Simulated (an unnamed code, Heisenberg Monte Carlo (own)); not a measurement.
# YCo5: a mean-field model with two kinds of site, by hand

Given the couplings of YCo5, at what temperature do the two kinds of site order in mean field, and which carries the larger order?

Main program and level: unnamed code; PBEsol; plane-wave spin-polarised DFT, collinear, default PAW files, exchange couplings from one run's states.

The experiments to compare with:

For YCo5, CaCu5-type hexagonal (induction melted, annealed at 1050 C), “Magnetic properties of YCo5 compound at high pressure” (2018, arxiv:1806.04650) gives, by magnetization against temperature: ordering temperature (Curie temperature from fit of magnetization between 800 and 1000 K) about 975 K [from a mean-field square-root fit to the last few magnetization points, 800 to 1000 K].

In doubt: couplings from runs with rigid moments are approximate, which bears on exchange couplings and what follows from them.

## (1) The structure

It takes space group P6/mmm (No. 191, hexagonal). The conventional cell has a = 4.942 Å, b = 4.942 Å, c = 3.976 Å, α = 90.00°, β = 90.00°, γ = 120.00°. Y has 18 Co at 2.85 to 3.17 Å nearest. Co has 9 Co at 2.45 to 2.85 Å and 3 Y at 2.85 Å nearest. Nearest to Co lie 8 Co at 2.45 to 2.47 Å and 4 Y at 3.17 Å. Farther neighbours are not listed.

## (2) Given

input.yaml

```yaml
crystal:
  lattice:
    - [4.942, 0.0, 0.0]
    - [-2.471, 4.2798975455, 0.0]
    - [0.0, 0.0, 3.976]
  atoms:
    - { symbol: "Y", position: [0.0, 0.0, 0.0] }
    - { symbol: Co, position: [0.3333333333, 0.6666666667, 0.0], spin: 1.5 }
    - { symbol: Co, position: [0.6666666667, 0.3333333333, 0.0], spin: 1.5 }
    - { symbol: Co, position: [0.5, 0.0, 0.5], spin: 1.6 }
    - { symbol: Co, position: [0.5, 0.5, 0.5], spin: 1.6 }
    - { symbol: Co, position: [0.0, 0.5, 0.5], spin: 1.6 }
magnetization:
  spin_polarized: true
kpoints:
  mp_grid: { grid: [10, 10, 10] }
  band_path:
    path:
      - [0.0, 0.0, 0.0]
      - [0.5, 0.0, 0.0]
      - [0.3333333333, 0.3333333333, 0.0]
      - [0.0, 0.0, 0.0]
      - [0.0, 0.0, 0.5]
      - [0.5, 0.0, 0.5]
      - [0.3333333333, 0.3333333333, 0.5]
    npoints: 11
hamiltonian:
  xc: pbesol
scf:
  occupations: { method: fermi_dirac, width: 0.1 }
  lower_state_search: "off"
output:
  write_bands: true
  eigenstates:
    nscf_kmesh: { grid: [10, 10, 10] }
    top_band: c96
    exchange_couplings: { magnetic: [{ species: Co }] }
checkpoint:
  read: ground.run
```

Run with:

```
$ dft run input.yaml --threads 4 --pin off --max-ram 15360MiB --backend cpu --events-out ev --progress --plain --runs-dir out
```

Numbers of over 12 decimals in the logs are rounded to 6 here.

The program printed:

```text
[...]
k-point 0 ↑: bands = [... 44 lower, 13.9009, 14.1594, 14.1594, 15.0150, 15.0150, 15.0238, 16.3912, 16.6499, ... 11 higher]
  k-point 1 ↑: bands = [... 44 lower, 13.9040, 14.1774, 14.1774, 14.8965, 14.8965, 15.0238, 16.1302, 16.3861, ... 11 higher]
  k-point 2 ↑: bands = [... 44 lower, 13.9192, 14.2529, 14.2529, 14.5839, 14.5839, 15.0239, 15.0255, 16.3681, ... 11 higher]
  k-point 83 ↓: bands = [... 44 lower, 15.4884, 15.5441, 15.6821, 15.7415, 15.9532, 16.1914, 16.3137, 16.6412, ... 11 higher]
[key lines of the parts left out:]
SCF converged after 2 iterations
Magnetization: 7.1355 μB (51.5678 up, 44.4322 down)
Free energy (F): -29260.579764 eV
Fermi energy:    15.461927 eV
```

Wall time 57 min (4 threads of Arm Neoverse V2, shared host); peak memory 4.2 GiB; 3.8 h of CPU time.

This run about the ferromagnetic state, at constrained moments, gave the couplings below, with E = −Σ J_ij e_i·e_j over ordered pairs of unit vectors. The magnetic atoms fall into two kinds: Co(A) (Co2 and Co3) and Co(B) (Co4, Co5 and Co6). For one atom of each kind the table lists the shells whose term z × |J| reaches 10 % of the larger total from either end (a cut chosen so that the result stays within 4 % of the full sum); s is +1 for parallel and −1 for opposed moments in this state.

| from | to | distance (Å) | z | s | J (meV) | z s J (meV) |
| --- | --- | --- | --- | --- | --- | --- |
| Co(A) | Co(A) | 2.85 | 3 | +1 | 8.11 | 24.3 |
| Co(A) | Co(B) | 2.45 | 6 | +1 | 22.2 | 133 |
| Co(A) | Co(B) | 4.27 | 12 | +1 | 2.01 | 24.1 |
| Co(B) | Co(A) | 2.45 | 4 | +1 | 22.2 | 88.8 |
| Co(B) | Co(A) | 4.27 | 8 | +1 | 2.01 | 16.1 |
| Co(B) | Co(B) | 2.47 | 4 | +1 | 19.6 | 78.4 |

## (3) The molecular fields

Let m_A and m_B be the thermal means along each atom's own direction. Each pair counts twice, so an atom of kind a feels h_a = 2 Σ_b M_ab m_b, with M_ab the sum of z s J from a to the atoms of kind b. For classical unit spins m_a ≈ h_a/(3 k_BT) near the transition, so order sets in where k_BT = (2/3) λ, with λ the largest eigenvalue of M.

| M (meV) | to Co(A) | to Co(B) |
| --- | --- | --- |
| from Co(A) | 24.33 | 157.3 |
| from Co(B) | 104.9 | 78.4 |

λ = (M_AA + M_BB)/2 + √[((M_AA − M_BB)/2)² + M_AB M_BA] = 51.37 + √[(-27.04)² + 16500] = 183 meV, so T = 2 × 182.6 / (3 × 0.08617) = 1413 K. The program, with all shells, gives 1380 K.

## (4) Results

| Property | Result |
| --- | --- |
| largest eigenvalue of M | 183 meV |
| mean-field temperature by hand | 1413 K |
| mean-field temperature of the program | 1380 K |

**Reading.** The 2 × 2 matrix gives a mean-field temperature of 1413 K, 2.4 % from the program's value. The eigenvector has m_B/m_A = 1.0: just below the transition both kinds order alike. With fluctuations the other estimates are 949 K by Tyablikov, 989 K by Monte Carlo (own code), smoothed heat-capacity peak and 1092 K by its susceptibility peak.

**Limits.** On simple test lattices, Monte Carlo cells of this size put the heat-capacity peak about 5 % under the transition. The temperatures are classical; quantum spins would order higher, so which level comes nearest to experiment can rest on a cancellation. In sibling runs with other settings (the kind of rotation and the functional; 4 of 4 at rigid moments) the mean-field temperature, where this order stays the lowest by its couplings, runs from 1006 to 2052 K. This exercise is set only for crystals whose listed pairs give the program's mean-field value within 4 %, so that agreement is no test of the method. Temperatures are for classical spins of fixed length. Moments collapsed or turned in other starts, so a Heisenberg model is a rough guide here. The cell is a database entry; whether it is the phase that this substance takes at low temperature was not checked, so the results belong to this structure alone. The program's own search for lower states was off in the run that this rests on.

Computed beside measured:

| quantity | measured | mean field, by hand | Tyablikov | Monte Carlo (own code), smoothed heat-capacity peak | its susceptibility peak |
| --- | --- | --- | --- | --- | --- |
| ordering temperature (K) | 975 | 1413 (+44.9 %) | 949 (-2.6 %) | 989 (+1.5 %) | 1092 (+12.0 %) |

Measured values from arxiv:1806.04650 (2018).

How well it matches: For the ordering temperature, of the levels listed nearest comes Monte Carlo (own code), smoothed heat-capacity peak (+1.5 %) and farthest mean field, by hand (+44.9 %). No cell relaxation is part of this session.

[Logs and program files are shortened in this print: banners, set-up blocks, solver, clock and traceback lines can be left out without a mark of their own.]

[Logs are printed without paths, hosts, clocks, repeated set-up lines and the standing remarks that a program may print on its own settings, such as how far it seeks lower states.]

[Hosts, paths, dates, database ids (printed as entryN), source tags and the programs' standing remarks are cut or masked in the printed files.]

[Where a cell is said to come from a database of computed structures, the database is the Materials Project.]
